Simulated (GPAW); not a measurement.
# Ag L₃ edge of the forms of AgI

How far does the Ag L₃ near-edge structure depend on which form of AgI is probed?

Each spectrum comes from a core-hole supercell calculation (GPAW, LDA, full core hole (charged cell), supercells with 7.4 to 7.9 Å between holes, Gaussian full width 2.4 eV up to 4 eV, rising linearly to 3.5 eV at 25 eV). Logs are left out.

The database entry behind the starting cell differs from later determinations by our own check (about 0.3 % short), so it need not match the best structure at ambient conditions.

**1. The absorbers**

| crystal | absorber's surroundings | first and strongest maxima up to 30 eV above its own zero, eV (height) |
| --- | --- | --- |
| AgI (Fm-3m) | 6 I at 3.03 Å (octahedral, site symmetry m-3m) | 6.6 eV (0.97), 13.6 eV (1.61) and 21.0 eV (1.86) |
| AgI (F-43m) | 4 I at 2.80 Å (tetrahedral, site symmetry -43m) | 10.6 eV (1.24), 17.6 eV (1.66), 22.4 eV (1.49) and 26.8 eV (1.32) |

Volume per atom: 27.91 Å³ (Fm-3m) and 33.90 Å³ (F-43m).

**2. The spectra**

Energy from each crystal's own zero; each curve has a mean of 1 over its first 20 eV:

| E (eV) | AgI Fm-3m | AgI F-43m |
| --- | --- | --- |
| -2.00 | 0.01 | 0.00 |
| -1.25 | 0.02 | 0.01 |
| -0.50 | 0.05 | 0.04 |
| 0.25 | 0.10 | 0.11 |
| 1.00 | 0.18 | 0.22 |
| 1.75 | 0.27 | 0.36 |
| 2.50 | 0.31 | 0.50 |
| 3.25 | 0.30 | 0.62 |
| 4.00 | 0.33 | 0.70 |
| 4.75 | 0.54 | 0.73 |
| 5.50 | 0.81 | 0.75 |
| 6.25 | 0.96 | 0.78 |
| 7.00 | 0.94 | 0.84 |
| 7.75 | 0.87 | 0.91 |
| 8.50 | 0.87 | 0.99 |
| 9.25 | 0.94 | 1.10 |
| 10.00 | 1.03 | 1.21 |
| 10.75 | 1.11 | 1.24 |
| 11.50 | 1.22 | 1.19 |
| 12.25 | 1.40 | 1.11 |
| 13.00 | 1.57 | 1.06 |
| 13.75 | 1.60 | 1.06 |
| 14.50 | 1.50 | 1.11 |
| 15.25 | 1.40 | 1.21 |
| 16.00 | 1.37 | 1.38 |
| 16.75 | 1.36 | 1.55 |
| 17.50 | 1.35 | 1.65 |
| 18.25 | 1.40 | 1.61 |
| 19.00 | 1.52 | 1.47 |
| 19.75 | 1.70 | 1.35 |
| 20.50 | 1.83 | 1.34 |
| 21.25 | 1.85 | 1.42 |
| 22.00 | 1.78 | 1.49 |
| 22.75 | 1.68 | 1.48 |
| 23.50 | 1.60 | 1.40 |
| 24.25 | 1.56 | 1.31 |
| 25.00 | 1.54 | 1.28 |
| 25.75 | 1.52 | 1.29 |
| 26.50 | 1.47 | 1.32 |
| 27.25 | 1.38 | 1.32 |
| 28.00 | 1.28 | 1.28 |
| 28.75 | 1.22 | 1.21 |
| 29.50 | 1.20 | 1.16 |
| 30.25 | 1.22 | 1.15 |
| 31.00 | 1.25 | 1.19 |
| 31.75 | 1.29 | 1.27 |

**3. Reading**

After the best relative shift (up to 4 eV allowed) the shapes differ by 19 % r.m.s. (of the curve's own r.m.s. level). Between 0 and 30 eV on the axis shown, they part most near 13.4 eV, where AgI (Fm-3m) is higher by 0.6. The computed edges of the forms differ. How much of a difference is left by the finite cells wasn't tested for these crystals. At an L edge the dipole rule selects empty d and s states; the absorber's d shell is nominally full, so the onset shows only d character mixed into the empty bands.

Only the L₃ part is meant: spin–orbit coupling of the core level isn't computed and the L₂ copy isn't added. The script folds with a Gaussian, whereas the core hole's own line is a Lorentzian, so the onset is too steep and the first peak too high. Lifetime broadening is put in by hand, and intensities beyond about 20 eV depend on it. Meshes are coarse enough for small ripples in AgI (Fm-3m) and AgI (F-43m). The structures are entries of the Crystallography Open Database, used as given.

Wall times in the study that this comes from, which may hold more runs than are used here (GPAW, LDA, AgI, cutoff 430 eV), all on 4 MPI ranks of Arm Neoverse V2, shared host:

| run | atoms | k-mesh | spectrum's k-mesh | empty bands | core hole | runs | wall time |
| --- | --- | --- | --- | --- | --- | --- | --- |
| SCF | 2 | 7×7×7 | – | – | – | 2 | 5.5 to 6.4 s each |
| SCF | 12 | 2×2×2 | – | – | – | 2 | 23 to 31 s each |
| core-level spectrum | 12 | 2×2×2 | 2×2×2 | 244 | FCH | 1 | 3.6 min |
| core-level spectrum | 12 | 2×2×2 | 2×2×2 | 202 | FCH | 1 | 2.5 min |

[Hosts, paths, dates, database ids (printed as entryN), source tags and the programs' standing remarks are cut or masked in the printed files.]
